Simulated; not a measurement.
# Au_Al (+1) in a 54-atom cell of AlN (F-43m), part 2 of 2

How does the lattice of AlN (F-43m) respond to Au_Al at charge +1, and which states lie at the filling edge? The model is a cell of 54 host atoms with 1 Al taken out and 1 Au put in.

Plane-wave PAW DFT, r2SCAN; relaxation and single points of a defect supercell at fixed charge in a uniform background.

So far: The starting structure; Relaxation, r2SCAN.

### 3. Single point

Level of this step: plane-wave PAW DFT, r2SCAN; single point of a charged defect supercell on the structure relaxed with r2SCAN; PAW set soft_1.

The relaxed structure is kept and the sampling changed to a 2×2×2 shifted mesh. This run also reports how far each state near the gap is spread, and the spin density at the nuclei.

The sampling is now a 2×2×2 shifted mesh.

The input, qp1_M1.point/input.yaml:

```yaml
crystal:
  checkpoint: "../qp1_M1.relax.run"
  host: checkpoint
total_charge: 1
basis:
  ecutwfc: 500
  xc_grid: 2
hamiltonian:
  xc: r2scan
  pseudopotentials: { kind: paw, paw: { folder: soft_1 } }
kpoints:
  mp_grid: { grid: [2, 2, 2], shift: [0.5, 0.5, 0.5] }
magnetization:
  spin_polarized: true
  initial_magnetization: 1
  spin_locking: { lock_magnetization: hard }
scf:
  occupations: { method: fermi_dirac, width: 0.01 }
  max_iter: 100
output:
  forces: true
  eigenvalues: true
  charged_corrections:
    epsilon: 4.64
    static_epsilon: 8.51
    defect_position: [0.333333, 0.666667, 0.666667]
  eigenstates: { localisation: true }
  populations: true
  efg: {}
checkpoint:
  read: "../qp1_M1.relax.run"
  write: "../qp1_M1.point.run"
  compress: false
  write_wavefunctions: false
  write_every: 100000
```

The run is started by

```sh
dft run input.yaml --threads 4 --pin off --max-ram 7536MiB --backend cpu --events-out ev --progress --plain --runs-dir out
```

Numbers of over 12 decimals in the logs are rounded to 6 here.

The program printed:

```text
[...]
crystal.checkpoint: the structure is that of <dir>, a `relax` run, at its step 7: its result, under r2scan at a charge of 1 e; 54 atoms read, 0 with a starting moment; crystal.structure_sha256 for this input is
Au: output.efg is read without spin–orbit coupling, which moves field gradients at and beside such atoms by some per cent and up to a factor of two; PAW files take it under magnetization.noncollinear and magnetization.spin_orbit
[...]
Crystal: 54 atoms, lattice volume = 563.102 Å³
Basis set: ecut = 500 eV, 14331 PW (Γ), exchange–correlation on 144×144×144 points (8 copies of the dense FFT grid, shifted against one another)
Bands: 170, of which v1, the nominal top of the filled ones, is band 116 counted from 1 (115 counted from 0)
Symmetry: 1 space group operations
[...]
k-points: 4 of 8 (time reversal used)
[...]
Stability of the state it starts from, as read at its close in the collinear treatment: not read, because the mixer in use, unlike msr1, does not test its closes by its own steps (another_mixer); its run was given moments
Starting moments: Σ|m| = 1 μB on 54 of 54 sites; this step starts from the density that it was given
[...]
SCF iter  10: F=-37692.251701 eV  HF=-37692.251701 eV  |F-HF|=5.18e-9  |Δ(HF+E_count)|=   4.57e-8  Δρ=1.76e-6 (↑1.76e-6 ↓1.69e-6)  dr2=4.47e-8  dr2_τ=5.65e-10  dr2_m=1.25e-9  M=1.000 μB ∫|m|=2.521 μB  ethr=4.33e-11  ⟨swp⟩=9.6  Hψ=5663  notcnv=0
SCF 1 converged in 10 iterations: F = -37692.251701 eV  dr2 = 4.47e-8
[...]
this state was not tested for a lower state beside it, because the mixer in use, unlike msr1, does not test its closes by its own steps (another_mixer; see scf.mixing.algorithm and scf.lower_state_search)
SCF converged after 10 iterations
Magnetization: 1.0000 μB (116.0000 up, 115.0000 down)
Absolute magnetization: 2.5449 μB (∫|ρ↑−ρ↓|, with the PAW one-centre terms)
[...]
Per-site moments (μB) at R_I (Å): [(2.258813280098806e-5, 0.778973), (0.000302339, 0.777510), (7.941257301488344e-6, 0.778733), [... 51 left out ...]
Free energy (F): -37692.251701 eV
[...]
Internal energy: -37692.251701 eV  (E = F + TS)
E sigma→0 (E₀):  -37692.251701 eV
Fermi energy:    7.867985 (↑ 7.957809, ↓ 7.777535) eV
[...]
--- Forces (eV/Å), atoms counted from 1 ---
  atom   1  Al     0.05271189     0.02918392     0.03068336
  atom   2  N     -0.05325666    -0.04493642    -0.05134790
  [... 15 atoms left out ...]
  atom  18  N     -0.20621255     0.11038379     0.10899716
  [... 4 atoms left out ...]
  atom  23  Al     0.03472775    -0.03459782     0.04030351
  [... 1 atom left out ...]
  atom  25  Al    -0.08849833     0.08993297    -0.02704279
  [... 4 atoms left out ...]
  atom  30  N      0.08659406    -0.20742321     0.09527891
  atom  31  Al     0.03594920     0.03786489    -0.03592855
  [... 2 atoms left out ...]
  atom  34  N      0.08967502     0.10192303    -0.20863662
  atom  35  Au     0.04813208     0.01653418     0.02361024
  atom  36  N     -0.06858119    -0.08121406    -0.07982700
  [... 10 atoms left out ...]
  atom  47  Al    -0.02886241     0.08993029    -0.08710578
  [... 5 atoms left out ...]
  atom  53  Al    -0.03881415     0.04107322     0.03904907
  [... 1 atom left out ...]
  max |Σ_I F_I| component: 3.09e-2 eV/Å
--- PAW observables at the nuclei: V_zz in 10²¹ V/m², potentials from the cell's mean, atoms counted from 1 ---
  [... 34 lines on atoms farther from the defect left out ...]
  atom  18  N  V_zz =    +7.980252   η = 0.0117   by run symmetry: allowed
            electrostatic potential = -516.116837 V   contact ρ = 1413.083294 e/Å³   contact ρ_s (e/Å³): all electrons +0.374270, valence +0.742641
  [... 8 lines on atoms farther from the defect left out ...]
  atom  23  Al V_zz =    +0.990958   η = 0.3898   by run symmetry: allowed
[...]
atom  25  Al V_zz =    +1.128126   η = 0.3788   by run symmetry: allowed
[...]
atom  30  N  V_zz =    +8.004096   η = 0.0088   by run symmetry: allowed
[...]
atom  31  Al V_zz =    +0.989129   η = 0.3894   by run symmetry: allowed
[...]
atom  34  N  V_zz =    +7.997751   η = 0.0100   by run symmetry: allowed
[...]
atom  35  Au V_zz =    +4.343583   η = 0.0078   by run symmetry: allowed
[...]
atom  36  N  V_zz =    +8.408746   η = 0.0031   by run symmetry: allowed
[...]
atom  47  Al V_zz =    +1.123522   η = 0.3848   by run symmetry: allowed
[...]
atom  53  Al V_zz =    +0.978423   η = 0.3970   by run symmetry: allowed
[...]
--- Charged-cell corrections in eV (Makov–Payne, q = +1.000 e, ε = 4.640 of the electrons, 8.510 with the ions) ---
[...]
E_corr1          = +0.542727  (monopole, q²α_M/2εL)
  F Makov-Payne    = n/a  (the rows are of the electrons' constant alone; dft place-levels tells what screens the charge)
[...]
--- Band table (eV; the first three rows and the last of 8) ---
[...]
[... further k-points left out ...]
--- Löwdin populations: 54 sites ---
  site symbol       q [e]    m [muB]
     0     Al      1.8732    -0.0000
     1      N      6.0394     0.0004
  [... 15 atoms left out ...]
    17      N      5.8888     0.3746
  [... 4 atoms left out ...]
    22     Al      1.8921     0.0085
  [... 1 atom left out ...]
    24     Al      1.8946    -0.0030
  [... 4 atoms left out ...]
    29      N      5.8878     0.3653
    30     Al      1.8921     0.0085
  [... 2 atoms left out ...]
    33      N      5.8880     0.3675
    34     Au     17.8112     0.2119
    35      N      5.8786    -0.4461
  [... 10 atoms left out ...]
    46     Al      1.8947    -0.0030
  [... 5 atoms left out ...]
    52     Al      1.8921     0.0087
  [... 1 atom left out ...]
  spilling = 0.007697 (of n_electrons = 231.000000)
```

Wall time 100 s (4 threads of Arm Neoverse V2, shared host); peak memory 3.1 GiB; 6.4 min of CPU time.

Under r2SCAN at a 2×2×2 shifted mesh the largest force component on this structure is 0.21 eV/Å, so it isn't at rest in these settings.

States next to the filling edge at the first k-point, on the run's own zero (eigenstates.tsv). The participation number counts the atoms that a state is spread over, of 54; bands count from 0.

```tsv
spin	band	energy (eV)	occupation	participation	largest share on	share
down	109	6.762	1.00	26.4	N42	0.07
down	110	6.817	1.00	30.2	N54	0.07
down	111	6.818	1.00	30.2	N24	0.06
down	112	7.010	1.00	25.2	N40	0.08
down	113	7.010	1.00	25.3	N2	0.08
down	114	7.447	1.00	6.0	N36	0.28
down	115	8.606	0.00	5.9	Au35	0.25
down	116	8.616	0.00	5.9	N18	0.28
down	117	12.077	0.00	33.2	Au35	0.10
down	118	12.369	0.00	48.4	N10	0.04
down	119	12.446	0.00	46.5	Al9	0.04
up	110	6.808	1.00	29.8	N36	0.07
up	111	6.809	1.00	29.8	N36	0.07
up	112	6.999	1.00	24.1	N40	0.08
up	113	6.999	1.00	24.1	N2	0.08
up	114	7.694	1.00	7.0	Au35	0.23
up	115	7.695	1.00	7.0	N18	0.24
up	116	8.214	0.00	5.3	N36	0.32
up	117	11.954	0.00	23.9	Au35	0.13
up	118	12.364	0.00	47.2	N10	0.03
up	119	12.434	0.00	46.7	Al9	0.04
up	120	12.435	0.00	46.7	Al9	0.04
```

Under r2SCAN at the first k-point of a 2×2×2 shifted mesh, the highest filled state is spin up, spread over 7 of 54 atoms, and the lowest empty one, 0.52 eV above it, is spin up, spread over 5 of 54 atoms.

Löwdin populations of the atoms near the centre, and their excess over far atoms of the same element, which can also hold differences between inequivalent host sites (the log counts sites from 0):

```tsv
atom	distance from the centre (Å)	electrons	excess
Au35	0.07	17.811	-
N36	2.11	5.879	-0.158
N30	2.12	5.888	-0.149
N18	2.13	5.889	-0.148
N34	2.13	5.888	-0.149
Al31	3.12	1.892	0.019
Al53	3.12	1.892	0.019
Al23	3.13	1.892	0.019
```

The largest moments in the atoms' spheres: N36 -0.28, N18 0.25, N34 0.24, N30 0.24, Au35 0.20, N20 0.05 μB.

From the caveats of place-levels on the r2SCAN run of this state at a 2×2×2 shifted mesh, each cut to its opening words:

- charge +1 (1 μB): flagged: stability check not made

### 4. What came out

- charge: +1
- total moment: 1.00 μB, locked in the input
- energy over the lowest state of this charge, uncorrected: 0.17 eV
- energy gained in the first finished relaxation of this state as set up: 4.00 eV, from the randomly displaced start
- largest displacement from the ideal sites: 0.24 Å
- neighbours of Au35: N 2.11, N 2.11, N 2.11, N 2.18, Al 3.09, Al 3.09, Al 3.09, Al 3.13, Al 3.13, Al 3.14, Al 3.14, Al 3.14, Al 3.14 Å
- correction by place-levels, image charge and alignment (r2SCAN): 0.71 eV
- move of Au35 off its site: 0.06 Å
- highest filled state at the first k-point: spin up, spread over 7 of 54 atoms
- lowest empty state at the first k-point: 0.52 eV above it, spin up, spread over 5 of 54 atoms
- largest moment in an atom's sphere: -0.28 μB on N36

In words: At charge +1 the cell relaxes by 4.00 eV from its start (a figure that depends in part on that start) in its first finished relaxation; after the last one (r2SCAN) atoms stand up to 0.24 Å from the ideal sites; at the first k-point the highest filled state is spread over 7 of 54 atoms and the lowest empty one lies 0.52 eV above it. place-levels (r2SCAN) holds charge +1 at 3 μB (lowest) and 1 μB (0.17 eV over the lowest), and puts (+1/0) at 0.91 eV above the valence top, with a gap of 3.92 eV. Another run of this charge, with another spin or start, lies 0.17 eV lower under r2SCAN at a 2×2×2 shifted mesh, a margin that sampling or further relaxation can turn. The energy fell by 3.998 eV from the randomly displaced start; against the sites as typed, N34 ends farthest off, by 0.24 Å, once the mean shift is taken out. What this leaves open: r2SCAN makes the gap too small and tends to spread out bound carriers; spin–orbit coupling, which can matter with heavy atoms, is left out; force components of up to 0.21 eV/Å remain in a run at the final settings.

[Logs are printed without paths, hosts, clocks, repeated set-up lines and the standing remarks that a program may print on its own settings, such as how far it seeks lower states.]

[Hosts, paths, dates, database ids (printed as entryN), source tags and the programs' standing remarks are cut or masked in the printed files.]

[A defect's name tells the site on which it was built; relaxed atoms can leave that site.]

[For some hosts the program warned that the k-mesh of the response run may be too coarse for force constants and the static dielectric constant; such warnings are not shown here.]
